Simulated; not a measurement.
### Doping LuSb (Fm-3m) with electrons and holes

The structure is cubic, space group Fm-3m (No. 225). Conventional cell: a = 5.999 Å, b = 5.999 Å, c = 5.999 Å, α = 90.00°, β = 90.00°, γ = 90.00°. Nearest to Lu lie 6 Sb at 3.00 Å. Nearest to Sb lie 6 Lu at 3.00 Å. Farther neighbours are not listed.

* method: DFT PBEsol, scalar-relativistic, plane waves, PAW; PAW set soft_1
* program: unnamed code
* settings of one run: cutoff 420 eV, 6×6×6 k-mesh, Methfessel-Paxton occupations, smearing width 0.2 eV, 12×12×12 scattering mesh, 2×2×2 q-mesh, PAW set soft 1
* cost: 9 runs, 6.8 min in all on 4 threads of Arm Neoverse V2, shared host (the runs of this entry)
* notes: The program’s warnings: eigensolver not converged. The resistivity is not converged: the component that moves most changes by 52 % between the two finest meshes at 300 K. The cell is held at the neutral lattice, and the background stands in for dopants, which would also scatter. In the run quoted no mode is imaginary at the wavevectors of the 2×2×2 mesh; wavevectors off that mesh are interpolated. Only scattering by harmonic phonons counts; impurities, grain boundaries and thermal expansion are left out.
* run: PBEsol, q 2×2×2, k 6×6×6, scattering 12×12×12
* coupling constant λ: 0.114
* log mean phonon energy ħω_log: 12.6 meV
* states at the Fermi level: 0.143 states/eV/spin/cell
* resistivity at 300 K: 18.9 μΩ cm
* Drude plasma energy: 2.74 eV
* resistivity times mean free path: 49.9 × 10⁻¹⁶ Ω m²
* Hall coefficient at 300 K: 70 × 10⁻¹¹ m³/C
* change between its two finest scattering meshes: λ 7 %, resistivity at 300 K 52 %
* time of that run: 59 s
* -0.4 electrons a cell: N(E_F), λ, ρ(300 K): 0.475 states/eV a spin, 0.314, 27.7 μΩ cm
* -0.2 electrons a cell: N(E_F), λ, ρ(300 K): 0.229 states/eV a spin, 0.154, 19.6 μΩ cm
* -0.1 electrons a cell: N(E_F), λ, ρ(300 K): 0.152 states/eV a spin, 0.11, 17.4 μΩ cm
* +0 electrons a cell: N(E_F), λ, ρ(300 K): 0.143 states/eV a spin, 0.114, 18.9 μΩ cm
* +0.1 electrons a cell: N(E_F), λ, ρ(300 K): 0.200 states/eV a spin, 0.164, 18.3 μΩ cm
* +0.2 electrons a cell: N(E_F), λ, ρ(300 K): 0.223 states/eV a spin, 0.183, 17.6 μΩ cm
* +0.4 electrons a cell: N(E_F), λ, ρ(300 K): 0.315 states/eV a spin, 0.272, 18.7 μΩ cm

Over the 7 runs that ended, ρ(300 K) of LuSb (Fm-3m) spans 17.4 to 27.7 μΩ cm and λ 0.11 to 0.314; the run with 0.4 holes added a cell on a uniform background lies farthest from the median resistivity of 18.7 (+48 %). λ rises and falls with the density of states across the fillings, though the phonons change too.

[Hosts, paths, dates, database ids (printed as entryN), source tags and the programs' standing remarks are cut or masked in the printed files.]
